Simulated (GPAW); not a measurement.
**A GW run on KI (Fm-3m) in GPAW, with inputs changed**

Aim: change inputs of a GW run on KI (Fm-3m) and see what moves.

Method: PBE and many-body steps on it, plane waves, in GPAW 26.7.0.

### Step 1. The starting structure

Symmetry: Fm-3m, No. 225, cubic system. The conventional cell has a = 7.066 Å, b = 7.066 Å, c = 7.066 Å, α = 90.00°, β = 90.00°, γ = 90.00°. K has 6 I at 3.53 Å nearest. I has 6 K at 3.53 Å nearest. Farther neighbours and most contacts between anions are not listed.

As a file:

```xyz
2
Lattice="0.0000 3.5328 3.5328 3.5328 0.0000 3.5328 3.5328 3.5328 0.0000" Properties=species:S:1:pos:R:3 pbc="T T T"
K     0.0000    0.0000    0.0000
I     3.5328    3.5328    3.5328
```

The cell and positions come from the Crystallography Open Database and are kept as given unless a step says otherwise. Spin-orbit coupling is left out unless a step names it.

### Step 2. Base

This step: GPAW 26.7.0; G0W0 on PBE, plane waves, PAW.

G0W0 replaces the xc potential by the self-energy, built once from these orbitals. Only a window of levels is corrected, while the sums run over the empty bands that the input names.

Contents of run.py:

```python
import json
import numpy as np
from gpaw.mpi import world
from gpaw.response.g0w0 import G0W0

gw = G0W0('full.gpw',
    filename='gw',
    kpts=[0],
    bands=(6, 10),
    ecut=48,
    nbands=66,
    integrate_gamma='WS',
    ppa=True)
gw.calculate()
res = {mode: {k: v for k, v in r.items() if k != 'sigma_eskwn'}
       for mode, r in gw.all_results.items()}

if world.rank == 0:
    with open('result.json', 'w') as f:
        json.dump(res, f, default=lambda x: x.tolist())
```

Command:

```
mpirun -n 4 gpaw python run.py
```

Numbers of over 12 decimals in the logs are rounded to 6 here.

What it wrote:

```text
Using integrator: PointIntegrator
FrequencyGridDescriptor(from 0.000+0.000j to 0.000+27.211j eV, 2 points)
Nonperiodic BCs:  [False False False]
Using integrator: PointIntegrator
FrequencyGridDescriptor(from 0.000+0.000j to 0.000+27.211j eV, 2 points)
Nonperiodic BCs:  [False False False]
  ___  _ _ _
 |   || | | |
 | | || | | |
 |__ ||_____|
 |___|

BZ k-points: Symmetries present (total): 48

  [... matrices ...]
64 k-points: 4 x 4 x 4 Monkhorst-Pack grid + [1/8,1/8,1/8]
8 k-points in the irreducible part of the Brillouin zone
       k-points in crystal coordinates                weights
   0:     0.00000000    0.00000000    0.00000000          1/64
   1:     0.25000000    0.25000000    0.00000000          6/64
   2:     0.25000000    0.25000000    0.25000000          8/64
   3:     0.50000000    0.25000000   -0.25000000          6/64
   4:     0.50000000    0.25000000    0.25000000         12/64
   5:     0.50000000    0.50000000    0.00000000          3/64
   6:     0.50000000    0.50000000    0.25000000         24/64
   7:     0.50000000    0.50000000    0.50000000          4/64

Distributing spins, k-points and bands (1 x 1 x 4) over 4 processes
Number of blocks: 1

Quasi particle states:
k-points (IBZ indices): [0]
Band range: (6, 10)
  [... matrices ...]
Computational parameters:
Plane wave cut-off: 48 eV
Number of bands: 66
Coulomb cutoff: None
Broadening: 0.1 eV

fxc modes: GW
Kernel: RPA
Using Godby-Needs plasmon-pole approximation:
  Fitting energy: i*E0, E0 = 1.000 Hartree
Summing all q:

Calculating screened Coulomb potential
No Coulomb truncation
FrequencyGridDescriptor(from 0.000+0.000j to 0.000+27.211j eV, 2 points)
Removing empty qpoint cache files...

Calculating chi0 body with:
    Ground state adapter containing:
    Number of spins: 1
    Number of kpoints: 64
    Number of irreducible kpoints: 8
    Number of completely occupied states: 8
    Number of partially occupied states: 8
    Occupied states memory: 1.907349 M / cpu

    Linear response parametrization:
    q_c: [0.0, 0.0, 0.0]
    Number of frequency points: 2
    Planewave cutoff: 48.0
    Number of bands: 66
    Number of planewaves: 59
    Broadening (eta): 1e-06
    comm.size: 4
    kncomm.size: 4
    blockcomm.size: 1

    Memory estimate of potentially large arrays:
        chi0_wGG: 0.106232 M / cpu
Integrating chi0 body.

Symmetries of q_c:
    Direct symmetries (Uq -> q): 48
    Indirect symmetries (TUq -> q): 0
In total 48 allowed symmetries.

  [... matrices ...]
8 groups of equivalent kpoints. 87.5% reduction.

Integral kind: response function
Integrating chi0 head and wings.

Symmetries of q_c:
    Direct symmetries (Uq -> q): 48
    Indirect symmetries (TUq -> q): 0
In total 48 allowed symmetries.

  [... matrices ...]
8 groups of equivalent kpoints. 87.5% reduction.

Integral kind: response function wings

Calculating chi0 body with:
    Ground state adapter containing:
    Number of spins: 1
    Number of kpoints: 64
    Number of irreducible kpoints: 8
    Number of completely occupied states: 8
    Number of partially occupied states: 8
    Occupied states memory: 1.907349 M / cpu

    Linear response parametrization:
[... the further q-points ...]

Results:
f:      Occupation numbers
eps:     KS-eigenvalues [eV]
vxc:     KS vxc [eV]
exx:     Exact exchange [eV]
sigma:   Self-energies [eV]
dsigma:  Self-energy derivatives
Z:       Renormalization factors
qp:      QP-energies [eV]

k-point 0 (0): (0.000, 0.000, 0.000)                GW
band       f     eps     vxc     exx   sigma  dsigma       Z      qp
                                                                   GW
   6   1.000   0.472 -14.167 -17.271   1.691  -0.210   0.826  -0.696
   7   1.000   0.472 -14.167 -17.271   1.691  -0.210   0.826  -0.696
   8   0.000   4.449  -7.838  -4.348  -2.765  -0.160   0.862   5.075
   9   0.000   6.979  -8.262  -3.910  -2.886  -0.168   0.856   8.234
```

Run time: 11 s. Hardware: 4 MPI ranks of Arm Neoverse V2, shared host; peak memory 1.1 GiB.

This step gave:

- G0W0 gap on the points computed: 5.770 eV
- least direct G0W0 gap on the computed points: 5.770 eV
- Z at the valence top: 0.8264
- Z at the conduction bottom: 0.8623
- starting gap on the mesh: 3.977 eV
- k of the valence top: 0, 0, 0
- k of the conduction bottom: 0, 0, 0

The gap on the mesh goes from 3.98 eV to 5.77 eV, a correction of +1.79 eV.

### Step 3. Low response cutoff

Changes to run.py since step 2:

```diff
@@ -9,4 +9,4 @@
     bands=(6, 10),
-    ecut=48,
-    nbands=66,
+    ecut=10,
+    nbands=102,
     integrate_gamma='WS',
```

Command:

```
mpirun -n 4 gpaw python run.py
```

What it wrote:

```text
Using integrator: PointIntegrator
FrequencyGridDescriptor(from 0.000+0.000j to 0.000+27.211j eV, 2 points)
Nonperiodic BCs:  [False False False]
Using integrator: PointIntegrator
FrequencyGridDescriptor(from 0.000+0.000j to 0.000+27.211j eV, 2 points)
Nonperiodic BCs:  [False False False]
  ___  _ _ _
 |   || | | |
 | | || | | |
 |__ ||_____|
 |___|

BZ k-points: Symmetries present (total): 48

  [... matrices ...]
64 k-points: 4 x 4 x 4 Monkhorst-Pack grid + [1/8,1/8,1/8]
8 k-points in the irreducible part of the Brillouin zone
       k-points in crystal coordinates                weights
   0:     0.00000000    0.00000000    0.00000000          1/64
   1:     0.25000000    0.25000000    0.00000000          6/64
   2:     0.25000000    0.25000000    0.25000000          8/64
[...]
6:     0.50000000    0.50000000    0.25000000         24/64
   7:     0.50000000    0.50000000    0.50000000          4/64

Distributing spins, k-points and bands (1 x 1 x 4) over 4 processes
Number of blocks: 1

Quasi particle states:
k-points (IBZ indices): [0]
Band range: (6, 10)
  [... matrices ...]
Computational parameters:
Plane wave cut-off: 10 eV
Number of bands: 102
Coulomb cutoff: None
Broadening: 0.1 eV

fxc modes: GW
Kernel: RPA
Using Godby-Needs plasmon-pole approximation:
  Fitting energy: i*E0, E0 = 1.000 Hartree
Summing all q:

Calculating screened Coulomb potential
No Coulomb truncation
FrequencyGridDescriptor(from 0.000+0.000j to 0.000+27.211j eV, 2 points)
Removing empty qpoint cache files...

Calculating chi0 body with:
    Ground state adapter containing:
    Number of spins: 1
    Number of kpoints: 64
    Number of irreducible kpoints: 8
    Number of completely occupied states: 8
    Number of partially occupied states: 8
    Occupied states memory: 1.907349 M / cpu

    Linear response parametrization:
    q_c: [0.0, 0.0, 0.0]
    Number of frequency points: 2
    Planewave cutoff: 10.0
    Number of bands: 102
    Number of planewaves: 9
    Broadening (eta): 1e-06
    comm.size: 4
    kncomm.size: 4
    blockcomm.size: 1

    Memory estimate of potentially large arrays:
        chi0_wGG: 0.00247192 M / cpu
Integrating chi0 body.

Symmetries of q_c:
    Direct symmetries (Uq -> q): 48
    Indirect symmetries (TUq -> q): 0
In total 48 allowed symmetries.

  [... matrices ...]
8 groups of equivalent kpoints. 87.5% reduction.

Integral kind: response function
Integrating chi0 head and wings.

Symmetries of q_c:
    Direct symmetries (Uq -> q): 48
    Indirect symmetries (TUq -> q): 0
In total 48 allowed symmetries.

  [... matrices ...]
8 groups of equivalent kpoints. 87.5% reduction.

Integral kind: response function wings

Calculating chi0 body with:
    Ground state adapter containing:
    Number of spins: 1
    Number of kpoints: 64
    Number of irreducible kpoints: 8
    Number of completely occupied states: 8
    Number of partially occupied states: 8
    Occupied states memory: 1.907349 M / cpu

    Linear response parametrization:
[... the further q-points ...]

Results:
f:      Occupation numbers
eps:     KS-eigenvalues [eV]
vxc:     KS vxc [eV]
exx:     Exact exchange [eV]
sigma:   Self-energies [eV]
dsigma:  Self-energy derivatives
Z:       Renormalization factors
qp:      QP-energies [eV]

k-point 0 (0): (0.000, 0.000, 0.000)                GW
band       f     eps     vxc     exx   sigma  dsigma       Z      qp
                                                                   GW
   6   1.000   0.472 -14.167 -17.271   1.919  -0.168   0.856  -0.544
   7   1.000   0.472 -14.167 -17.271   1.919  -0.168   0.856  -0.544
   8   0.000   4.449  -7.838  -4.348  -2.711  -0.159   0.863   5.121
   9   0.000   6.979  -8.262  -3.910  -2.844  -0.164   0.859   8.274
```

Wall time 14 s (4 MPI ranks); peak memory 1.2 GiB; 55 s of CPU time.

Numbers from this step:

| Item | Value |
| --- | --- |
| G0W0 gap on the points computed | 5.665 eV |
| least direct G0W0 gap on the computed points | 5.665 eV |
| Z at the valence top | 0.8565 |
| Z at the conduction bottom | 0.8628 |
| starting gap on the mesh | 3.977 eV |
| k of the valence top | 0, 0, 0 |
| k of the conduction bottom | 0, 0, 0 |

### Step 4. No empty band in the sums

Changes to run.py since step 3:

```diff
@@ -9,4 +9,4 @@
     bands=(6, 10),
-    ecut=10,
-    nbands=102,
+    ecut=64,
+    nbands=8,
     integrate_gamma='WS',
```

Command:

```
mpirun -n 4 gpaw python run.py
```

What it wrote:

```text
Using integrator: PointIntegrator
FrequencyGridDescriptor(from 0.000+0.000j to 0.000+27.211j eV, 2 points)
Nonperiodic BCs:  [False False False]
Using integrator: PointIntegrator
FrequencyGridDescriptor(from 0.000+0.000j to 0.000+27.211j eV, 2 points)
Nonperiodic BCs:  [False False False]
  ___  _ _ _
 |   || | | |
 | | || | | |
 |__ ||_____|
 |___|

BZ k-points: Symmetries present (total): 48

  [... matrices ...]
64 k-points: 4 x 4 x 4 Monkhorst-Pack grid + [1/8,1/8,1/8]
8 k-points in the irreducible part of the Brillouin zone
       k-points in crystal coordinates                weights
   0:     0.00000000    0.00000000    0.00000000          1/64
   1:     0.25000000    0.25000000    0.00000000          6/64
   2:     0.25000000    0.25000000    0.25000000          8/64
[...]
6:     0.50000000    0.50000000    0.25000000         24/64
   7:     0.50000000    0.50000000    0.50000000          4/64

Distributing spins, k-points and bands (1 x 1 x 4) over 4 processes
Number of blocks: 1

Quasi particle states:
k-points (IBZ indices): [0]
Band range: (6, 10)
  [... matrices ...]
Computational parameters:
Plane wave cut-off: 64 eV
Number of bands: 8
Coulomb cutoff: None
Broadening: 0.1 eV

fxc modes: GW
Kernel: RPA
Using Godby-Needs plasmon-pole approximation:
  Fitting energy: i*E0, E0 = 1.000 Hartree
Summing all q:

Calculating screened Coulomb potential
No Coulomb truncation
FrequencyGridDescriptor(from 0.000+0.000j to 0.000+27.211j eV, 2 points)
Removing empty qpoint cache files...

Calculating chi0 body with:
    Ground state adapter containing:
    Number of spins: 1
    Number of kpoints: 64
    Number of irreducible kpoints: 8
    Number of completely occupied states: 8
    Number of partially occupied states: 8
    Occupied states memory: 1.907349 M / cpu

    Linear response parametrization:
    q_c: [0.0, 0.0, 0.0]
    Number of frequency points: 2
    Planewave cutoff: 64.0
    Number of bands: 8
    Number of planewaves: 113
    Broadening (eta): 1e-06
    comm.size: 4
    kncomm.size: 4
    blockcomm.size: 1

    Memory estimate of potentially large arrays:
        chi0_wGG: 0.389679 M / cpu
Integrating chi0 body.

Symmetries of q_c:
    Direct symmetries (Uq -> q): 48
    Indirect symmetries (TUq -> q): 0
In total 48 allowed symmetries.

  [... matrices ...]
8 groups of equivalent kpoints. 87.5% reduction.

Integral kind: response function
Integrating chi0 head and wings.

Symmetries of q_c:
    Direct symmetries (Uq -> q): 48
    Indirect symmetries (TUq -> q): 0
In total 48 allowed symmetries.

  [... matrices ...]
8 groups of equivalent kpoints. 87.5% reduction.

Integral kind: response function wings

Calculating chi0 body with:
    Ground state adapter containing:
    Number of spins: 1
    Number of kpoints: 64
    Number of irreducible kpoints: 8
    Number of completely occupied states: 8
    Number of partially occupied states: 8
    Occupied states memory: 1.907349 M / cpu

    Linear response parametrization:
[... the further q-points ...]

Results:
f:      Occupation numbers
eps:     KS-eigenvalues [eV]
vxc:     KS vxc [eV]
exx:     Exact exchange [eV]
sigma:   Self-energies [eV]
dsigma:  Self-energy derivatives
Z:       Renormalization factors
qp:      QP-energies [eV]

k-point 0 (0): (0.000, 0.000, 0.000)                GW
band       f     eps     vxc     exx   sigma  dsigma       Z      qp
                                                                   GW
   6   1.000   0.472 -14.167 -17.271     nan     nan     nan     nan
   7   1.000   0.472 -14.167 -17.271     nan     nan     nan     nan
   8   0.000   4.449  -7.838  -4.348     nan     nan     nan     nan
   9   0.000   6.979  -8.262  -3.910     nan     nan     nan     nan
```

Elapsed: 4.8 s, on 4 MPI ranks; peak memory 0.97 GiB.

The run ended normally, though the input holds a fault or crude settings.

The fault put into this input: no empty band in the sums.

### Step 5. The runs together

Times are wall times on 4 MPI ranks of Arm Neoverse V2, shared host, good to a factor of about two.

```
                run   mesh  bands  screening cutoff (eV)  DFT gap (eV)  gap on the mesh (eV)  direct (eV)  time
               base  4×4×4     66                     48         3.977                 5.770        5.770  11 s
low response cutoff  4×4×4    102                     10         3.977                 5.665        5.665  14 s
```

### Step 6. Outcome

| Property | Result |
| --- | --- |
| base | 5.770 eV |
| low response cutoff | 5.665 eV |
| known limits | not at the basis limit; no spin-orbit coupling |

**Reading.** Low response cutoff: −0.106 eV against base (keys changed: ecut_chi and nbands; the shift is their joint effect). Bands and cutoff are finite, so the gap is not at the basis limit. The miss can reach some tenths of an eV and take either sign; the mesh is an error of its own. These stock PAW sets were not made for GW; the filled d or f shell of I lies in the frozen core, which bears on start and correction. In the G0W0 runs levels were corrected at 1 k point alone, so a gap called «on the mesh» is the least over those, and an edge elsewhere would be missed. The many-body steps are scalar-relativistic: spin-orbit coupling is not in them.

[Paths, hosts, dates, memory and timing lines, banners, echoed tables and standing remarks are left out of the program output.]

[Logs are printed without paths, hosts, clocks, repeated set-up lines and the standing remarks that a program may print on its own settings, such as how far it seeks lower states.]

[Runs of the session that timed out or met a known fault of the program may be left out.]

[Hosts, paths, dates, database ids (printed as entryN), source tags and the programs' standing remarks are cut or masked in the printed files.]
